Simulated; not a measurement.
# B_i (void) (0) in a 54-atom cell of AlN (F-43m)

Aim: the structure, spin and electronic states of B_i (void) in AlN (F-43m) with charge 0. The model is a cell of 54 host atoms with 1 B put in.

Main program and level: unnamed code; plane-wave PAW DFT, r2SCAN; relaxation and single points of a defect supercell.

### Step 1. Starting point

The cell holds 55 atoms: 27 Al, 27 N and 1 B. Its edges and angles: a = 9.269 Å, b = 9.269 Å, c = 9.269 Å, α = 60.0°, β = 60.0°, γ = 60.0°. It derives from AlN (space group F-43m). Nearest the centre at fractional (0.167, 0.833, 0.833): B55 at 0.00 Å, N18 at 1.89 Å, N36 at 1.89 Å, N14 at 1.89 Å, N6 at 1.89 Å, Al35 at 2.18 Å, Al31 at 2.18 Å, Al23 at 2.18 Å.

Structure file:

```xyz
55
Lattice="0.0000 6.5542 6.5542 6.5542 0.0000 6.5542 6.5542 6.5542 0.0000" Properties=species:S:1:pos:R:3 pbc="T T T"
Al    0.0000    0.0000    0.0000
N     1.0924    1.0924    1.0924
Al    2.1847    2.1847    0.0000
N     3.2771    3.2771    1.0924
Al    4.3695    4.3695    0.0000
N     5.4618    5.4618    1.0924
Al    2.1847    0.0000    2.1847
N     3.2771    1.0924    3.2771
Al    4.3695    2.1847    2.1847
N     5.4618    3.2771    3.2771
Al    6.5542    4.3695    2.1847
N     7.6466    5.4618    3.2771
Al    4.3695    0.0000    4.3695
N     5.4618    1.0924    5.4618
Al    6.5542    2.1847    4.3695
N     7.6466    3.2771    5.4618
Al    8.7389    4.3695    4.3695
N     9.8313    5.4618    5.4618
Al    0.0000    2.1847    2.1847
N     1.0924    3.2771    3.2771
Al    2.1847    4.3695    2.1847
N     3.2771    5.4618    3.2771
Al    4.3695    6.5542    2.1847
N     5.4618    7.6466    3.2771
Al    2.1847    2.1847    4.3695
N     3.2771    3.2771    5.4618
Al    4.3695    4.3695    4.3695
N     5.4618    5.4618    5.4618
Al    6.5542    6.5542    4.3695
N     7.6466    7.6466    5.4618
Al    4.3695    2.1847    6.5542
N     5.4618    3.2771    7.6466
Al    6.5542    4.3695    6.5542
N     7.6466    5.4618    7.6466
Al    8.7389    6.5542    6.5542
N     9.8313    7.6466    7.6466
Al    0.0000    4.3695    4.3695
N     1.0924    5.4618    5.4618
Al    2.1847    6.5542    4.3695
N     3.2771    7.6466    5.4618
Al    4.3695    8.7389    4.3695
N     5.4618    9.8313    5.4618
Al    2.1847    4.3695    6.5542
N     3.2771    5.4618    7.6466
Al    4.3695    6.5542    6.5542
N     5.4618    7.6466    7.6466
Al    6.5542    8.7389    6.5542
N     7.6466    9.8313    7.6466
Al    4.3695    4.3695    8.7389
N     5.4618    5.4618    9.8313
Al    6.5542    6.5542    8.7389
N     7.6466    7.6466    9.8313
Al    8.7389    8.7389    8.7389
N     9.8313    9.8313    9.8313
B    10.9236    6.5542    6.5542
```

Screening for the image-charge correction: ε∞ = 4.64, ε0 = 8.51, computed on the host (DFPT, PBEsol, on the r2SCAN cell), and a cell off the functional's own equilibrium shifts the ionic part.

The cell's shortest repeat is 9.3 Å.

The total moment is held at 1 μB.

### Step 2. Relaxation, r2SCAN

Random displacements of about 0.05 Å break the site symmetry at the start, so that the relaxation can reach a distorted minimum if there is one. Forces are taken at one point at (¼, ¼, ¼). The electron count is odd, so at least one spin is unpaired; this run locks the moment at 1 μB.

Contents of q0_M1.relax/input.yaml:

```yaml
crystal:
  lattice:
    - [0.0, 2.18472995, 2.18472995]
    - [2.18472995, 0.0, 2.18472995]
    - [2.18472995, 2.18472995, 0.0]
  atoms:
    - { symbol: Al, position: [0.0, 0.0, 0.0] }
    - { symbol: "N", position: [0.25, 0.25, 0.25] }
  supercell: [3, 3, 3]
  defects:
    - { interstitial: { symbol: B, position: [0.166667, 0.833333, 0.833333] } }
basis:
  ecutwfc: 500
  xc_grid: 2
hamiltonian:
  xc: r2scan
  pseudopotentials: { kind: paw, paw: { folder: soft_1 } }
kpoints:
  mp_grid: { grid: [1, 1, 1], shift: [0.25, 0.25, 0.25] }
magnetization:
  spin_polarized: true
  initial_magnetization: 1
  spin_locking: { lock_magnetization: hard }
scf:
  occupations: { method: fixed }
  max_iter: 60
output:
  forces: true
  charged_corrections: { epsilon: 4.64, static_epsilon: 8.51 }
relax:
  f_tol: 0.02
  max_steps: 80
  random_displacement: { amplitude: 0.05, seed: 1115 }
checkpoint:
  write: "../q0_M1.relax.run"
  compress: false
  write_wavefunctions: true
  write_every: 100000
```

Started as:

```console
$ dft run input.yaml --threads 4 --pin off --max-ram 7536MiB --backend cpu --events-out ev --progress --plain --runs-dir out
```

Numbers of over 12 decimals in the logs are rounded to 6 here.

Output:

```text
[... repeated set-up lines and file paths are left out, and long positions are rounded to six places ...]
Warning: This run holds its total moment fixed (magnetization.spin_locking.lock_magnetization: hard) and mixes its density by anderson or broyden (scf.mixing.algorithm, typed or taken by auto). [...]
Engine: dft, aarch64-unknown-linux-gnu
Pseudopotentials: kind: paw
Pseudopotential: Al, paw, valence charge 3, recommended cutoff 500 eV (meta_gga), soft_1/Al.paw
Pseudopotential: N, paw, valence charge 5, recommended cutoff 500 eV (meta_gga), soft_1/N.paw
Pseudopotential: B, paw, valence charge 3, recommended cutoff 500 eV (meta_gga), soft_1/B.paw
Functional definition: r2SCAN
  parameter k0 = 0.174
  parameter k1 = 0.065
  parameter a1 = 4.9479
  exchange = r2scan_x(k0 = k0, k1 = k1, a1 = a1)
  correlation = r2scan_c
Crystal: 55 atoms, lattice volume = 563.102 Å³
Basis set: ecut = 500 eV, 14331 PW (Γ), exchange–correlation on 144×144×144 points (8 copies of the dense FFT grid, shifted against one another)
Bands: 165, of which v1, the nominal top of the filled ones, is band 110 counted from 1 (109 counted from 0)
Symmetry: 1 space group operations
k-points: 1
Non-local potential: Al, projectors of the file, l = 0: 2, l = 1: 2, l = 2: 1
Non-local potential: N, projectors of the file, l = 0: 2, l = 1: 2, l = 2: 1
Non-local potential: B, projectors of the file, l = 0: 2, l = 1: 2, l = 2: 1
PAW form: soft (Blöchl's): semilocal exchange-correlation on the pseudo side does not see the compensation charge
PAW frozen core: Al, regenerated for the run's functional (the file was generated under x = pbe(κ = 0.804, μ = 0.219515), c = pbe(β = 0.066725))
PAW frozen core: N, regenerated for the run's functional (the file was generated under x = pbe(κ = 0.804, μ = 0.219515), c = pbe(β = 0.066725))
PAW frozen core: B, regenerated for the run's functional (the file was generated under x = pbe(κ = 0.804, μ = 0.219515), c = pbe(β = 0.066725))
PAW one-centre angular grid: Al, 302 points (default); XC on 160 Gauss nodes
PAW one-centre angular grid: N, 302 points (default); XC on 160 Gauss nodes
PAW one-centre angular grid: B, 302 points (default); XC on 223 of its mesh's 2233 points in the sphere
Initial density: superposition of atomic densities (chi_scale 0.1, normalization cell, long waves kept (reshape's long-wave potential 0.03 eV rms))
Starting moments: Σ|m| = 1 μB on 55 of 55 sites
Initial wavefunctions: pseudopotential atomic-orbital guess
Functional: x = r2scan, c = r2scan; τ floored in thin density (d = 2e-4 eV/Å³)
SCF iter   1: F=—  HF=-25237.078572 eV  |F-HF|=—  |Δ(HF+E_count)|=         —  Δρ=6.79e-2 (↑6.75e-2 ↓6.79e-2)  dr2=1.27e2  dr2_τ=3.72e0  dr2_m=9.44e-2  M=1.000 μB ∫|m|=1.005 μB  β_m=1.20  ethr=3.10e-3  ⟨swp⟩=4.0  Hψ=1090  notcnv=0  defer=106
preconditioner: auto → Resta (q_TF=auto, 2.331 Å⁻¹)  ε∞=3.3  [insulator: Δε(μ)=0.093 eV  Ē_g=15.205 eV  n_scr=112 (ndim 8)  ℏωp=23.2 eV  f_vac=0.000  ε∞_Penn≈3.3]
spin=Collinear: Resta preconditioning applied to the charge; magnetization (m = ρ↑ − ρ↓) channel mixes plain (no charge-response kernel on spin).
SCF iter   2: F=—  HF=-25212.426056 eV  |F-HF|=—  |Δ(HF+E_count)|=    2.47e1  Δρ=3.52e-2 (↑3.52e-2 ↓3.51e-2)  dr2=3.47e1  dr2_τ=2.84e-1  dr2_m=9.37e-3  M=1.000 μB ∫|m|=1.188 μB  β_m=1.20  ethr=3.10e-3  ⟨swp⟩=3.0  Hψ=582  notcnv=0  defer=107  κ⁻¹=1.0e0(r=1)
SCF iter   3: F=—  HF=-25208.433874 eV  |F-HF|=—  |Δ(HF+E_count)|=    3.99e0  Δρ=1.77e-2 (↑1.76e-2 ↓1.77e-2)  dr2=4.29e0  dr2_τ=4.62e-2  dr2_m=7.98e-3  M=1.000 μB ∫|m|=1.502 μB  β_m=1.20  ethr=3.10e-3  ⟨swp⟩=3.0  Hψ=522  notcnv=0  defer=107  κ⁻¹=6.2e-2(r=2)
SCF iter   4: F=—  HF=-25208.961698 eV  |F-HF|=—  |Δ(HF+E_count)|=   5.28e-1  Δρ=1.19e-2 (↑1.18e-2 ↓1.19e-2)  dr2=1.55e0  dr2_τ=2.31e-2  dr2_m=1.25e-2  M=1.000 μB ∫|m|=1.935 μB  β_m=1.20  ethr=1.96e-3  ⟨swp⟩=2.0  Hψ=295  notcnv=0  defer=107  κ⁻¹=6.7e-3(r=3)
SCF iter   5: F=—  HF=-25209.187884 eV  |F-HF|=—  |Δ(HF+E_count)|=   2.26e-1  Δρ=3.02e-3 (↑3.02e-3 ↓2.91e-3)  dr2=1.23e-1  dr2_τ=1.57e-3  dr2_m=9.48e-3  M=1.000 μB ∫|m|=2.500 μB  β_m=1.20  ethr=7.10e-4  ⟨swp⟩=4.0  Hψ=466  notcnv=0  defer=107  κ⁻¹=7.2e-4(r=4)
SCF iter   6: F=—  HF=-25209.231886 eV  |F-HF|=—  |Δ(HF+E_count)|=   4.40e-2  Δρ=1.73e-3 (↑1.73e-3 ↓1.59e-3)  dr2=4.94e-2  dr2_τ=4.38e-4  dr2_m=2.02e-3  M=1.000 μB ∫|m|=2.442 μB  β_m=1.20  ethr=5.61e-5  ⟨swp⟩=3.0  Hψ=572  notcnv=0  defer=107  κ⁻¹=5.8e-4(r=5)
SCF iter   7: F=—  HF=-25209.244238 eV  |F-HF|=—  |Δ(HF+E_count)|=   1.24e-2  Δρ=1.01e-3 (↑9.16e-4 ↓1.01e-3)  dr2=1.79e-2  dr2_τ=1.27e-4  dr2_m=4.34e-4  M=1.000 μB ∫|m|=2.452 μB  β_m=1.20  ethr=2.26e-5  ⟨swp⟩=3.5  Hψ=463  notcnv=0  defer=107  κ⁻¹=1.3e-4(r=6)
SCF iter   8: F=—  HF=-25209.247719 eV  |F-HF|=—  |Δ(HF+E_count)|=   3.48e-3  Δρ=6.87e-4 (↑6.87e-4 ↓6.02e-4)  dr2=6.62e-3  dr2_τ=5.14e-5  dr2_m=4.93e-4  M=1.000 μB ∫|m|=2.466 μB  β_m=1.20  ethr=8.15e-6  ⟨swp⟩=3.0  Hψ=460  notcnv=0  defer=107  κ⁻¹=3.0e-5(r=7)
SCF iter   9: F=—  HF=-25209.251894 eV  |F-HF|=—  |Δ(HF+E_count)|=   4.18e-3  Δρ=7.06e-4 (↑7.06e-4 ↓4.15e-4)  dr2=5.59e-3  dr2_τ=3.36e-5  dr2_m=4.55e-4  M=1.000 μB ∫|m|=2.453 μB  β_m=1.20  ethr=3.02e-6  ⟨swp⟩=3.0  Hψ=555  notcnv=0  defer=107  κ⁻¹=6.5e-6(r=8)
SCF iter  10: F=—  HF=-25209.253513 eV  |F-HF|=—  |Δ(HF+E_count)|=   1.62e-3  Δρ=6.71e-4 (↑6.71e-4 ↓4.16e-4)  dr2=5.35e-3  dr2_τ=2.92e-5  dr2_m=3.79e-4  M=1.000 μB ∫|m|=2.444 μB  β_m=1.20  ethr=2.55e-6  ⟨swp⟩=3.0  Hψ=457  notcnv=0  defer=107  κ⁻¹=2.5e-6(r=8)
SCF iter  11: F=—  HF=-25209.255392 eV  |F-HF|=—  |Δ(HF+E_count)|=   1.88e-3  Δρ=5.77e-4 (↑5.77e-4 ↓4.36e-4)  dr2=4.30e-3  dr2_τ=2.42e-5  dr2_m=2.91e-4  M=1.000 μB ∫|m|=2.437 μB  β_m=1.20  ethr=2.44e-6  ⟨swp⟩=3.0  Hψ=458  notcnv=0  defer=107  κ⁻¹=1.7e-5(r=8)
SCF iter  12: F=—  HF=-25209.258778 eV  |F-HF|=—  |Δ(HF+E_count)|=   3.39e-3  Δρ=4.93e-4 (↑3.57e-4 ↓4.93e-4)  dr2=2.56e-3  dr2_τ=1.92e-5  dr2_m=2.51e-4  M=1.000 μB ∫|m|=2.428 μB  β_m=1.20  ethr=1.96e-6  ⟨swp⟩=3.0  Hψ=622  notcnv=0  defer=107  κ⁻¹=7.2e-6(r=8)
SCF iter  13: F=—  HF=-25209.258643 eV  |F-HF|=—  |Δ(HF+E_count)|=   1.35e-4  Δρ=4.38e-4 (↑4.38e-4 ↓3.59e-4)  dr2=2.24e-3  dr2_τ=1.83e-5  dr2_m=2.13e-4  M=1.000 μB ∫|m|=2.423 μB  β_m=1.20  ethr=1.17e-6  ⟨swp⟩=2.0  Hψ=455  notcnv=0  defer=107  κ⁻¹=1.5e-4(r=8)
SCF iter  14: F=—  HF=-25209.261755 eV  |F-HF|=—  |Δ(HF+E_count)|=   3.11e-3  Δρ=4.10e-4 (↑2.76e-4 ↓4.10e-4)  dr2=1.83e-3  dr2_τ=1.29e-5  dr2_m=1.92e-4  M=1.000 μB ∫|m|=2.420 μB  β_m=1.20  ethr=1.02e-6  ⟨swp⟩=3.5  Hψ=674  notcnv=0  defer=107  κ⁻¹=3.2e-4(r=8)
[...]
relax step  13: F+E_penalty+E_count = -25214.53692456 eV  Δ(F+E_penalty+E_count) = -2.048e-3 eV  max|allowed force component| = 6.235e-2 eV/Å  Δτ_max = 0.0168 Å  (7 SCF iters, dr2 threshold 4.75e-6 eV, accepted)
relax step  14: F+E_penalty+E_count = -25214.53708380 eV  Δ(F+E_penalty+E_count) = -1.592e-4 eV  max|allowed force component| = 3.389e-2 eV/Å  Δτ_max = 0.0034 Å  (7 SCF iters, dr2 threshold 4.52e-7 eV, accepted)
SCF iter   1: F=—  HF=-25214.537353 eV  |F-HF|=—  |Δ(HF+E_count)|=         —  Δρ=2.54e-4 (↑2.54e-4 ↓2.37e-4)  dr2=1.26e-3  dr2_τ=5.55e-4  dr2_m=6.65e-5  M=1.000 μB ∫|m|=1.164 μB  β_m=1.20  ethr=6.37e-6  ⟨swp⟩=5.0  Hψ=656  notcnv=0  defer=107
SCF iter   2: F=—  HF=-25214.537545 eV  |F-HF|=—  |Δ(HF+E_count)|=   1.92e-4  Δρ=1.60e-4 (↑1.60e-4 ↓1.60e-4)  dr2=6.56e-4  dr2_τ=1.53e-6  dr2_m=2.17e-6  M=1.000 μB ∫|m|=1.165 μB  β_m=1.20  ethr=5.75e-7  ⟨swp⟩=2.0  Hψ=566  notcnv=0  defer=107  κ⁻¹=1.0e0(r=1)
SCF iter   3: F=—  HF=-25214.537416 eV  |F-HF|=—  |Δ(HF+E_count)|=   1.29e-4  Δρ=8.74e-5 (↑8.45e-5 ↓8.74e-5)  dr2=1.69e-4  dr2_τ=5.63e-7  dr2_m=7.17e-7  M=1.000 μB ∫|m|=1.165 μB  β_m=1.20  ethr=2.99e-7  ⟨swp⟩=2.0  Hψ=420  notcnv=0  defer=102  κ⁻¹=2.0e-1(r=2)
SCF iter   4: F=—  HF=-25214.537396 eV  |F-HF|=—  |Δ(HF+E_count)|=   2.01e-5  Δρ=3.30e-5 (↑3.09e-5 ↓3.30e-5)  dr2=1.79e-5  dr2_τ=1.64e-7  dr2_m=3.52e-7  M=1.000 μB ∫|m|=1.165 μB  β_m=1.20  ethr=7.72e-8  ⟨swp⟩=2.0  Hψ=447  notcnv=0  defer=102  κ⁻¹=1.3e-2(r=3)
SCF iter   5: F=—  HF=-25214.537154 eV  |F-HF|=—  |Δ(HF+E_count)|=   2.43e-4  Δρ=1.29e-5 (↑1.29e-5 ↓1.29e-5)  dr2=2.95e-6  dr2_τ=2.18e-8  dr2_m=4.61e-8  M=1.000 μB ∫|m|=1.165 μB  β_m=1.20  ethr=8.18e-9  ⟨swp⟩=2.5  Hψ=448  notcnv=0  defer=102  κ⁻¹=1.9e-3(r=4)
SCF iter   6: F=—  HF=-25214.537154 eV  |F-HF|=—  |Δ(HF+E_count)|=   5.12e-7  Δρ=7.55e-6 (↑7.29e-6 ↓7.55e-6)  dr2=9.21e-7  dr2_τ=7.27e-9  dr2_m=1.18e-8  M=1.000 μB ∫|m|=1.165 μB  β_m=1.20  ethr=1.35e-9  ⟨swp⟩=2.0  Hψ=447  notcnv=0  defer=102  κ⁻¹=6.0e-4(r=5)
SCF iter   7: F=—  HF=-25214.537154 eV  |F-HF|=—  |Δ(HF+E_count)|=   3.05e-7  Δρ=2.90e-6 (↑2.76e-6 ↓2.90e-6)  dr2=1.15e-7  dr2_τ=1.16e-9  dr2_m=2.30e-9  M=1.000 μB ∫|m|=1.165 μB  β_m=1.20  ethr=4.20e-10  ⟨swp⟩=2.0  Hψ=447  notcnv=0  defer=102  κ⁻¹=8.2e-5(r=6)
SCF iter   8: F=-25214.537154 eV  HF=-25214.537154 eV  |F-HF|=4.50e-9  |Δ(HF+E_count)|=   5.60e-8  Δρ=1.11e-6 (↑1.11e-6 ↓1.08e-6)  dr2=2.00e-8  dr2_τ=1.51e-10  dr2_m=1.42e-10  M=1.000 μB ∫|m|=1.165 μB  ethr=4.57e-11  ⟨swp⟩=4.0  Hψ=779  notcnv=0
SCF 15 converged in 8 iterations: F = -25214.537154 eV  dr2 = 2.00e-8
relax step  15: F+E_penalty+E_count = -25214.53715441 eV  Δ(F+E_penalty+E_count) = -7.061e-5 eV  max|allowed force component| = 1.312e-2 eV/Å  Δτ_max = 0.0092 Å  (8 SCF iters, accepted)
NSCF: frozen V_eff on 1 k-points
the band table was solved once a step of the walk had ended and its energy, with any forces and stress, was formed, with the checks that follow a solve (1949 applications of the Hamiltonian). They found nothing against the state; [...]
iter 1 solved again at ethr=9.14e-12 eV; its pass at ethr=3.10e-3 eV (dr2=2.00e-8 eV) is discarded
SCF iter   1: F=—  HF=-25214.537154 eV  |F-HF|=—  |Δ(HF+E_count)|=         —  Δρ=1.11e-6 (↑1.11e-6 ↓1.08e-6)  dr2=2.00e-8  dr2_τ=1.51e-10  dr2_m=1.42e-10  M=1.000 μB ∫|m|=1.165 μB  β_m=1.20  ethr=9.14e-12  ⟨swp⟩=1.0  Hψ=918  notcnv=0
SCF iter   2: F=-25214.537154 eV  HF=-25214.537154 eV  |F-HF|=3.61e-9  |Δ(HF+E_count)|=   3.46e-9  Δρ=8.16e-7 (↑8.14e-7 ↓8.16e-7)  dr2=1.10e-8  dr2_τ=7.51e-11  dr2_m=8.04e-12  M=1.000 μB ∫|m|=1.165 μB  ethr=9.14e-12  ⟨swp⟩=2.5  Hψ=558  notcnv=0
SCF 16 converged in 2 iterations: F = -25214.537154 eV  dr2 = 1.10e-8
NSCF: frozen V_eff on 1 k-points
the band table was solved once a step of the walk had ended and its energy, with any forces and stress, was formed, with the checks that follow a solve (1272 applications of the Hamiltonian). They found nothing against the state; [...]
SCF converged after 2 iterations
Stability not checked: this state was not tested for a lower state beside it, because the mixer in use, unlike msr1, does not test its closes by its own steps (another_mixer; see scf.mixing.algorithm and scf.lower_state_search)
Magnetization: 1.0000 μB (110.0000 up, 109.0000 down)
Absolute magnetization: 1.1687 μB (∫|ρ↑−ρ↓|, with the PAW one-centre terms)
Spin contamination: 0.0107 ħ² per cell (⟨S²⟩ above its minimum at these occupations)
Per-site moments (μB) at R_I (Å): [(-0.00040288, 0.761515), (-0.000280769, 0.774934), (0.00012618, 0.778046), [... 52 left out ...]
Free energy (F): -25214.537154 eV
Harris-Foulkes:  -25214.537154 eV  (|F-HF|=3.61e-9)
Internal energy: -25214.537154 eV  (E = F + TS)
E sigma→0 (E₀):  -25214.537154 eV
Fermi energy:    10.141413 (↑ 10.141413, ↓ 8.995284) eV
--- Per-component energies (eV) ---
  E_band       = 350.932282
  E_kinetic    = 4331.737656
  E_local      = -5715.017077  (includes V_loc(G=0)·N_el)
  E_nonlocal   = 1185.932550
  E_hartree    = 2137.356601
  E_xc         = -2635.463121
  E_vxc        = -3229.502964  (∫ρ·V_xc dr)
  E_paw        = -16415.974870  (= ΣΔE_a)
  E_vpaw       = -668.941010  (= ΣTr[D̂ρ^β])
  E_aug_tail   = 0.000010  (compensation charges beyond the density's cutoff)
  E_vtau       = 172.009880  (kinetic-family band-sum trace: ∫τ·v_τ [+ j·A + Jᵃ·Aᵃ] dr)
  E_ewald      = -8100.669292
  E_core_change = -2.439611  (= ΣΔE_core)
  E_smearing   = -0.000000  (= −TS)
  E_closure    = -0.000000  (closes the sum)
  Σ components = -25214.537154   (vs F -25214.537154, Δ=0.00e0)
--- Forces (eV/Å), atoms counted from 1 ---
  atom   1  Al     0.01016597     0.00749312    -0.00645690
  atom   2  N     -0.00438209     0.00117434     0.00088815
  [... 2 atoms left out ...]
  atom   5  Al    -0.00620220    -0.00876293    -0.00176066
  atom   6  N     -0.00747641     0.00906512    -0.00241334
  [... 6 atoms left out ...]
  atom  13  Al    -0.00313616     0.00808844     0.01327400
  atom  14  N      0.00837849    -0.00000071    -0.00566141
  [... 3 atoms left out ...]
  atom  18  N      0.00192321    -0.00531780     0.00883949
  [... 4 atoms left out ...]
  atom  23  Al    -0.00600738    -0.00618282    -0.00224099
  [... 7 atoms left out ...]
  atom  31  Al    -0.00853265    -0.00710314    -0.00312518
  [... 3 atoms left out ...]
  atom  35  Al    -0.00236481    -0.00337482     0.00159984
  atom  36  N      0.00122191    -0.00489533    -0.00321819
  [... 18 atoms left out ...]
  atom  55  B      0.00532859     0.00664779     0.00049160
  max |Σ_I F_I| component: 8.04e-3 eV/Å
--- Band table (eV) ---
  k-point 0 ↑: bands = ["-9.3656", "-8.5383", "-8.0523", "-7.8888", [... 157 left out ...] "18.4806", "18.5877", "18.7357", "18.8614"]
  k-point 0 ↓: bands = ["-9.2421", "-8.5028", "-8.0248", "-7.8622", [... 157 left out ...] "18.5260", "18.6282", "18.7712", "18.8974"]
--- Relaxed structure (15 steps of the walk, 15 accepted, 0 SCFs on fresh bases) ---
  F+E_penalty+E_count = -25214.53715441 eV   max|allowed force component| = 1.312e-2 eV/Å
  atoms:
    - { symbol: Al, position: [-0.007315, 0.003792, 0.010361] }
    - { symbol: N, position: [0.082132, 0.087406, 0.086524] }
    [... 2 atoms left out ...]
    - { symbol: Al, position: [0.003456, 0.006673, 0.662692] }
    - { symbol: N, position: [0.079875, 0.085286, 0.756801] }
    [... 6 atoms left out ...]
    - { symbol: Al, position: [0.009544, 0.664655, 0.016622] }
    - { symbol: N, position: [0.049549, 0.763148, 0.127798] }
    [... 3 atoms left out ...]
    - { symbol: N, position: [0.108253, 0.755182, 0.742026] }
    [... 4 atoms left out ...]
    - { symbol: Al, position: [0.329569, 0.002881, 0.660676] }
    [... 7 atoms left out ...]
    - { symbol: Al, position: [0.299158, 0.658472, 0.034347] }
    [... 3 atoms left out ...]
    - { symbol: Al, position: [0.367028, 0.645630, 0.619077] }
    - { symbol: N, position: [0.413035, 0.754817, 0.713194] }
    [... 18 atoms left out ...]
    - { symbol: B, position: [0.241032, 0.715506, 0.830319] }
```

Run time: 5.2 min. Hardware: 4 threads of Arm Neoverse V1, shared host; peak memory 1.8 GiB.

Relaxation path:

| step | energy less that of the first step (eV) | largest force component (eV/Å) |
| --- | --- | --- |
| 1 | 0.0000 | 3.2015 |
| 2 | -1.7303 | 2.7551 |
| 3 | -3.1155 | 2.0529 |
| 4 | -3.8782 | 0.8571 |
| 5 | -3.9231 | 2.8183 |
| 6 | -4.4853 | 1.8913 |
| 7 | -4.8065 | 1.2667 |
| 8 | -5.1134 | 0.7175 |
| 9 | -5.1940 | 0.3513 |
| 10 | -5.2075 | 0.2665 |
| 11 | -5.2355 | 0.1005 |
| 12 | -5.2366 | 0.1829 |
| 13 | -5.2386 | 0.0624 |
| 14 | -5.2388 | 0.0339 |
| 15 | -5.2388 | 0.0131 |

The atoms that moved most (Å, from the sites as typed, ahead of the random displacement, the mean shift of all atoms taken out):

| atom | dx | dy | dz | length |
| --- | --- | --- | --- | --- |
| B55 | -0.790 | 0.463 | -0.282 | 0.958 |
| Al35 | -0.448 | -0.096 | 0.086 | 0.466 |
| N14 | 0.380 | 0.065 | -0.133 | 0.407 |
| N36 | -0.208 | -0.270 | 0.010 | 0.341 |
| Al31 | 0.174 | -0.004 | -0.275 | 0.325 |
| N34 | -0.166 | -0.146 | 0.114 | 0.249 |
| Al15 | 0.200 | 0.086 | -0.098 | 0.238 |
| N18 | -0.016 | 0.106 | 0.200 | 0.227 |

The largest force component ends at 0.0131 eV/Å, within the tolerance of 0.02 eV/Å. The energy fell by 5.24 eV, counted from the randomly displaced start.

Neighbours of B55 at the end:

| atom | distance (Å) |
| --- | --- |
| N36 | 1.519 |
| N18 | 1.604 |
| Al35 | 1.960 |
| Al31 | 1.970 |
| Al13 | 2.074 |
| N14 | 2.547 |
| Al23 | 2.636 |
| Al25 | 2.740 |
| Al5 | 2.799 |

(Part 1 of 2 ends here.)

[Logs are printed without paths, hosts, clocks, repeated set-up lines and the standing remarks that a program may print on its own settings, such as how far it seeks lower states.]

[Hosts, paths, dates, database ids (printed as entryN), source tags and the programs' standing remarks are cut or masked in the printed files.]

[A defect's name tells the site on which it was built; relaxed atoms can leave that site.]

[For some hosts the program warned that the k-mesh of the response run may be too coarse for force constants and the static dielectric constant; such warnings are not shown here.]
